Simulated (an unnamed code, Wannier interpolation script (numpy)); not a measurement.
# LaTe: Hall response under strain

How sensitive is the Hall response of LaTe to the lattice?

Main program and level: unnamed code; PBE, plane waves, spinors with spin–orbit coupling; Wannier interpolation.

This is a report of a sequence of runs, with most program output left out.

## (1) The structure

It takes space group Fm-3m (No. 225, cubic). Conventional cell: a = 6.436 Å, b = 6.436 Å, c = 6.436 Å, α = 90.00°, β = 90.00°, γ = 90.00°. Nearest to La lie 6 Te at 3.22 Å. Nearest to Te lie 6 La at 3.22 Å. Farther neighbours and most contacts between anions are not listed.

The cell is taken from the Crystallography Open Database. 

## (2) The state with spin–orbit coupling, the unnamed code

A spin Hall current needs spin–orbit coupling here, so the states are spinors from the start. The run fixes the density and the energy scale for the windows of the Wannier step. A path through the zone is solved too, as a test for the model.

Input file input.yaml:

```yaml
crystal:
  lattice:
    - [0.0, 3.218, 3.218]
    - [3.218, 0.0, 3.218]
    - [3.218, 3.218, 0.0]
  atoms:
    - { symbol: La, position: [0.0, 0.0, 0.0] }
    - { symbol: Te, position: [0.5, 0.5, 0.5] }
kpoints:
  mp_grid: { grid: [6, 6, 6] }
  band_path:
    path:
      - [0.0, 0.0, 0.0]
      - [0.5, 0.0, 0.5]
      - [0.625, 0.25, 0.625]
      - [0.375, 0.375, 0.75]
      - [0.0, 0.0, 0.0]
      - [0.5, 0.5, 0.5]
    npoints: 15
scf:
  occupations: { method: fermi_dirac, width: 0.05 }
  n_extra_bands: 27
  max_iter: 120
hamiltonian:
  xc: pbe
magnetization:
  noncollinear: true
  spin_orbit: true
output:
  write_bands: true
  eigenvalues: true
checkpoint:
  write: ck
```

The run is started by

```
$ dft run input.yaml --threads 2 --pin off --max-ram 5120MiB --backend cpu --events-out ev --progress --plain --runs-dir out
```

Elapsed: 24 s, on 2 threads of Arm Neoverse V1, shared host; peak memory 0.6 GiB.

This step gave:

```
Fermi energy : 11.62 eV
```

The run, held to time reversal, converged; its Fermi energy lies at 11.62 eV on this program's zero.

## (3) Overlaps and projections

Hall sums need up to millions of k-points, far too many to solve directly. Wannier functions carry the Hamiltonian from a coarse mesh to any point. States in the frozen window are kept exactly on the mesh, and the wide outer window gives the s and p orbitals states to project on.

Trial orbitals: La 6s, La 5d, La 4f, Te 5s and Te 5p (34 spinor functions). The windows are counted from the Fermi energy of the run before: outer to 11.4 eV above it, frozen to 1.6 eV.

input.yaml, the sections that differ from step 2:

```yaml
kpoints:
  mp_grid: { grid: [6, 6, 6] }
checkpoint:
  read: ck
output:
  wannier:
    kmesh: [4, 4, 4]
    projections:
      - { species: La, l: s, shell: 6 }
      - { species: La, l: d, shell: 5 }
      - { species: La, l: f, shell: 4 }
      - { species: Te, l: s, shell: 5 }
      - { species: Te, l: p, shell: 5 }
    seedname: w
    disentanglement: { window: [-0.91, 22.98], frozen_window: [-0.91, 13.18] }
# crystal, scf, hamiltonian, magnetization: as in step 2
```

It took 23 s on 2 threads; peak memory 0.69 GiB.

The run wrote the overlaps, projections and energies for the next step.

## (4) Berry-phase sums

Now the model is summed over the zone. Several meshes show the convergence; the finer ones use the symmetry of the state to skip equivalent points.

A script picks the subspace from the projections, lowers the spread by a short descent, and takes spin and orbital operators from the orthonormalised projections. Pairs of states closer than 0.02 eV are damped in the spin and orbital sums (the key broadening serves the optics alone). Meshes are rounded to multiples of the Wannier mesh, and the results are averaged over the point group, which imposes its zeros and equalities. The tops of the windows are set anew from the energies on the Wannier mesh. 

Input file berry.in:

```
seed = w
model = projections
fermi_energy = 11.61961
temperature = 100
threads = 2
electrons = 9
meshes = 20 20 20  44 44 44  68 68 68
reduce_mesh = true
outer_window = -0.91 21.94
frozen_window = -0.91 13.43
subspace_iterations = 15
spread_steps = 150
start = atomic
broadening = 0.1
bands_file = bands.tsv
path = 0 0 0  0.5 0 0.5  0.625 0.25 0.625  0.375 0.375 0.75  0 0 0  0.5 0.5 0.5
check_window = 1.5
```

The run is started by

```
$ python berry.py berry.in
```

Run time: 52 s. Hardware: 2 threads; peak memory 0.34 GiB; 88 s of CPU time.

Counting electrons on the dense mesh moves the Fermi energy by -76 meV from the typed one; the mesh and smearing of the self-consistent run and the miss of the model all enter. All sums of the script use the moved value.

The model follows the run's bands within 1.5 eV of the Fermi energy to 29 meV r.m.s. and 222 meV at worst, inside the 50 and 400 meV that were set as limits.

On the meshes from coarse to fine the spin Hall component z:xy at 100 K reads -72, -65 and -66 (hbar/e) S/cm. The last step changes it by about 2 %, so at the Fermi energy the sum has settled for this model.

T = 100 K, mesh [68, 68, 68]. The spin Hall conductivity, z:xy = x:yz = y:zx by shift of the Fermi energy, zero at the neutral filling:

| shift of the Fermi energy (eV) | spin Hall conductivity, z:xy = x:yz = y:zx ((hbar/e) S/cm) |
| --- | --- |
| -1.50 | 15 |
| -1.35 | 4.3 |
| -1.20 | -3.1 |
| -1.05 | -7.8 |
| -0.95 | -9.9 |
| -0.80 | -12.3 |
| -0.65 | -14.5 |
| -0.50 | -17.2 |
| -0.35 | -21.1 |
| -0.20 | -27.5 |
| -0.05 | -51.4 |
| 0.00 | -66.2 |
| 0.05 | -76.2 |
| 0.20 | -86.6 |
| 0.35 | -106 |
| 0.50 | -145 |
| 0.65 | -252 |
| 0.80 | -396 |
| 0.95 | -448 |
| 1.05 | -637 |
| 1.20 | -1151 |
| 1.35 | -1438 |
| 1.50 | 390 |

## (5) SCF on spinors, the unnamed code

The cell is changed (volume strain +0.030, counted from the unstrained cell), and the chain is run anew.

The cell differs from the one that the last finished run ended in (a 4.551 → 4.596 Å, b 4.551 → 4.596 Å, c 4.551 → 4.596 Å).

input.yaml, the sections that differ from step 3:

```yaml
crystal:
  lattice:
    - [0.0, 3.24986346, 3.24986346]
    - [3.24986346, 0.0, 3.24986346]
    - [3.24986346, 3.24986346, 0.0]
  atoms:
    - { symbol: La, position: [0.0, 0.0, 0.0] }
    - { symbol: Te, position: [0.5, 0.5, 0.5] }
kpoints:
  mp_grid: { grid: [6, 6, 6] }
  band_path:
    path:
      - [0.0, 0.0, 0.0]
      - [0.5, 0.0, 0.5]
      - [0.625, 0.25, 0.625]
      - [0.375, 0.375, 0.75]
      - [0.0, 0.0, 0.0]
      - [0.5, 0.5, 0.5]
    npoints: 15
output:
  write_bands: true
  eigenvalues: true
checkpoint:
  write: ck
# scf, hamiltonian, magnetization: as in step 3
```

The run is started by

```
$ dft run input.yaml --threads 2 --pin off --max-ram 5120MiB --backend cpu --events-out ev --progress --plain --runs-dir out
```

Wall time 25 s (2 threads); peak memory 0.61 GiB.

Numbers from this step:

```yaml
fermi_energy: 11.24 eV
```

The run, held to time reversal, converged; its Fermi energy lies at 11.24 eV on this program's zero.

## (6) Overlaps and projections

The Wannier step is made anew for this run.

Trial orbitals: La 6s, La 5d, La 4f, Te 5s and Te 5p (34 spinor functions). The windows are counted from the Fermi energy of the run before: outer to 11.2 eV above it, frozen to 1.4 eV.

input.yaml, the sections that differ from step 5:

```yaml
kpoints:
  mp_grid: { grid: [6, 6, 6] }
checkpoint:
  read: ck
output:
  wannier:
    kmesh: [4, 4, 4]
    projections:
      - { species: La, l: s, shell: 6 }
      - { species: La, l: d, shell: 5 }
      - { species: La, l: f, shell: 4 }
      - { species: Te, l: s, shell: 5 }
      - { species: Te, l: p, shell: 5 }
    seedname: w
    disentanglement: { window: [-1.23, 22.39], frozen_window: [-1.23, 12.67] }
# crystal, scf, hamiltonian, magnetization: as in step 5
```

Elapsed: 24 s, on 2 threads; peak memory 0.7 GiB; 45 s of CPU time.

The run wrote the overlaps, projections and energies for the next step.

## (7) Sums over the zone

The script again builds its own model from the overlaps and sums it.

Input file berry.in:

```
seed = w
model = projections
fermi_energy = 11.23938
temperature = 100
threads = 2
electrons = 9
meshes = 20 20 20  44 44 44  68 68 68
reduce_mesh = true
outer_window = -1.23 21.43
frozen_window = -1.23 12.92
subspace_iterations = 15
spread_steps = 150
start = atomic
broadening = 0.2
bands_file = bands.tsv
path = 0 0 0  0.5 0 0.5  0.625 0.25 0.625  0.375 0.375 0.75  0 0 0  0.5 0.5 0.5
check_window = 1.5
```

The run is started by

```
$ python berry.py berry.in
```

Elapsed: 43 s, on 2 threads; peak memory 0.34 GiB.

Counting electrons on the dense mesh moves the Fermi energy by -75 meV from the typed one; the mesh and smearing of the self-consistent run and the miss of the model all enter. All sums of the script use the moved value.

The model follows the run's bands within 1.5 eV of the Fermi energy to 27 meV r.m.s. and 207 meV at worst, inside the 50 and 400 meV that were set as limits.

On the meshes from coarse to fine the spin Hall component z:xy at 100 K reads -78, -76 and -77 (hbar/e) S/cm. The last step changes it by under 1 %, so at the Fermi energy the sum has settled for this model.

## (8) SCF on spinors, the unnamed code

The cell is changed (volume strain -0.060, counted from the unstrained cell), and the chain is run anew.

The cell differs from the one that the last finished run ended in (a 4.596 → 4.458 Å, b 4.596 → 4.458 Å, c 4.596 → 4.458 Å).

input.yaml, the sections that differ from step 6:

```yaml
crystal:
  lattice:
    - [0.0, 3.1523081, 3.1523081]
    - [3.1523081, 0.0, 3.1523081]
    - [3.1523081, 3.1523081, 0.0]
  atoms:
    - { symbol: La, position: [0.0, 0.0, 0.0] }
    - { symbol: Te, position: [0.5, 0.5, 0.5] }
kpoints:
  mp_grid: { grid: [6, 6, 6] }
  band_path:
    path:
      - [0.0, 0.0, 0.0]
      - [0.5, 0.0, 0.5]
      - [0.625, 0.25, 0.625]
      - [0.375, 0.375, 0.75]
      - [0.0, 0.0, 0.0]
      - [0.5, 0.5, 0.5]
    npoints: 15
output:
  write_bands: true
  eigenvalues: true
checkpoint:
  write: ck
# scf, hamiltonian, magnetization: as in step 6
```

The run is started by

```
$ dft run input.yaml --threads 2 --pin off --max-ram 5120MiB --backend cpu --events-out ev --progress --plain --runs-dir out
```

Run time: 22 s. Hardware: 2 threads; peak memory 0.59 GiB.

Read from the output:

```
Fermi energy : 12.44 eV
```

The run, held to time reversal, converged; its Fermi energy lies at 12.44 eV on this program's zero.

## (9) Wannier functions

Trial orbitals: La 6s, La 5d, La 4f, Te 5s and Te 5p (34 spinor functions). The windows are counted from the Fermi energy of the run before: outer to 11.8 eV above it, frozen to 1.9 eV.

input.yaml, the sections that differ from step 8:

```yaml
kpoints:
  mp_grid: { grid: [6, 6, 6] }
checkpoint:
  read: ck
output:
  wannier:
    kmesh: [4, 4, 4]
    projections:
      - { species: La, l: s, shell: 6 }
      - { species: La, l: d, shell: 5 }
      - { species: La, l: f, shell: 4 }
      - { species: Te, l: s, shell: 5 }
      - { species: Te, l: p, shell: 5 }
    seedname: w
    disentanglement: { window: [-0.21, 24.28], frozen_window: [-0.21, 14.3] }
# crystal, scf, hamiltonian, magnetization: as in step 8
```

The job ended after 20 s (2 threads; peak memory 0.68 GiB).

The run wrote the overlaps, projections and energies for the next step.

## (10) Berry-phase sums

Input file berry.in:

```
seed = w
model = projections
fermi_energy = 12.44354
temperature = 100
threads = 2
electrons = 9
meshes = 20 20 20  48 48 48  68 68 68
reduce_mesh = true
outer_window = -0.21 23.14
frozen_window = -0.21 14.55
subspace_iterations = 15
spread_steps = 150
start = atomic
broadening = 0.2
bands_file = bands.tsv
path = 0 0 0  0.5 0 0.5  0.625 0.25 0.625  0.375 0.375 0.75  0 0 0  0.5 0.5 0.5
check_window = 1.5
```

The run is started by

```
$ python berry.py berry.in
```

Wall time 47 s (2 threads); peak memory 0.34 GiB.

Counting electrons on the dense mesh moves the Fermi energy by -85 meV from the typed one; the mesh and smearing of the self-consistent run and the miss of the model all enter. All sums of the script use the moved value.

The model follows the run's bands within 1.5 eV of the Fermi energy to 38 meV r.m.s. and 227 meV at worst, inside the 50 and 400 meV that were set as limits.

On the meshes from coarse to fine the spin Hall component z:xy at 100 K reads -67, -64 and -63 (hbar/e) S/cm. The last step changes it by about 1 %, so at the Fermi energy the sum has settled for this model.

## (11) The runs together

| run | spin Hall conductivity ((hbar/e) S/cm) | miss along the path near the Fermi energy, r.m.s. (eV) | core-minutes |
| --- | --- | --- | --- |
| unstrained | -66 | 0.0291 | 3.3 |
| volume strain +0.030 | -77 | 0.0270 | 3.1 |
| volume strain -0.060 | -63 | 0.0384 | 3.0 |

The runs together, line z:xy. The spin Hall conductivity, z:xy by shift of the Fermi energy, zero at the neutral filling; values in (hbar/e) S/cm:

| shift of the Fermi energy (eV) | unstrained | volume strain +0.030 | volume strain -0.060 |
| --- | --- | --- | --- |
| -1.50 | 15 | 3.9 | 5.7 |
| -1.35 | 4.3 | -4.9 | -1.7 |
| -1.20 | -3.1 | -11.9 | -4.8 |
| -1.05 | -7.8 | -16.5 | -6.1 |
| -0.95 | -9.9 | -18.6 | -6.2 |
| -0.80 | -12.3 | -21.4 | -6 |
| -0.65 | -14.5 | -24.3 | -6.2 |
| -0.50 | -17.2 | -27.8 | -7.2 |
| -0.35 | -21.1 | -32.5 | -10.1 |
| -0.20 | -27.5 | -40.1 | -16.5 |
| -0.05 | -51.4 | -62.7 | -40.3 |
| 0.00 | -66.2 | -76.6 | -62.6 |
| 0.05 | -76.2 | -92.2 | -55.2 |
| 0.20 | -86.6 | -109 | -49.2 |
| 0.35 | -106 | -133 | -45.1 |
| 0.50 | -145 | -199 | -113 |
| 0.65 | -252 | -351 | -158 |
| 0.80 | -396 | -455 | -227 |
| 0.95 | -448 | -598 | -341 |
| 1.05 | -637 | -1033 | -377 |
| 1.20 | -1151 | -1350 | -573 |
| 1.35 | -1438 | 76.7 | -1027 |
| 1.50 | 390 | 430 | -1162 |

The three components z:xy, x:yz and y:zx, in (ħ/e) S/cm:

| run | z:xy | x:yz | y:zx |
| --- | --- | --- | --- |
| unstrained | -66 | -66 | -66 |
| volume strain +0.030 | -77 | -77 | -77 |
| volume strain -0.060 | -63 | -63 | -63 |

## (12) What came out

```json
{"spin Hall conductivity z:xy, unstrained": "-66 (hbar/e) S/cm, in doubt", "spin Hall conductivity z:xy, volume strain +0.030": "-77 (hbar/e) S/cm, in doubt", "spin Hall conductivity z:xy, volume strain -0.060": "-63 (hbar/e) S/cm, in doubt"}
```

**Reading.** The three components, equal by symmetry, span -77 to -63 (ħ/e) S/cm over the 3 runs whose values stand. Atoms moved with the cell and were not relaxed. In doubt for unstrained: the spin Hall value (a trial orbital is missing at some k-point). In doubt for volume strain +0.030: the spin Hall value (a trial orbital is missing at some k-point). In doubt for volume strain -0.060: the spin Hall value (a trial orbital is missing at some k-point). Only the intrinsic part is computed; wherever there are carriers, scattering adds side-jump and skew parts of either sign.

[Logs and program files are shortened in this print: banners, set-up blocks, solver, clock and traceback lines can be left out without a mark of their own.]

[Logs are printed without paths, hosts, clocks, repeated set-up lines and the standing remarks that a program may print on its own settings, such as how far it seeks lower states.]

[Hosts, paths, dates, database ids (printed as entryN), source tags and the programs' standing remarks are cut or masked in the printed files.]

[Where a cell is said to come from a database of computed structures, the database is the Materials Project.]

[Lattice constants of own cells that a recipe calls measured were typed without a cited source.]
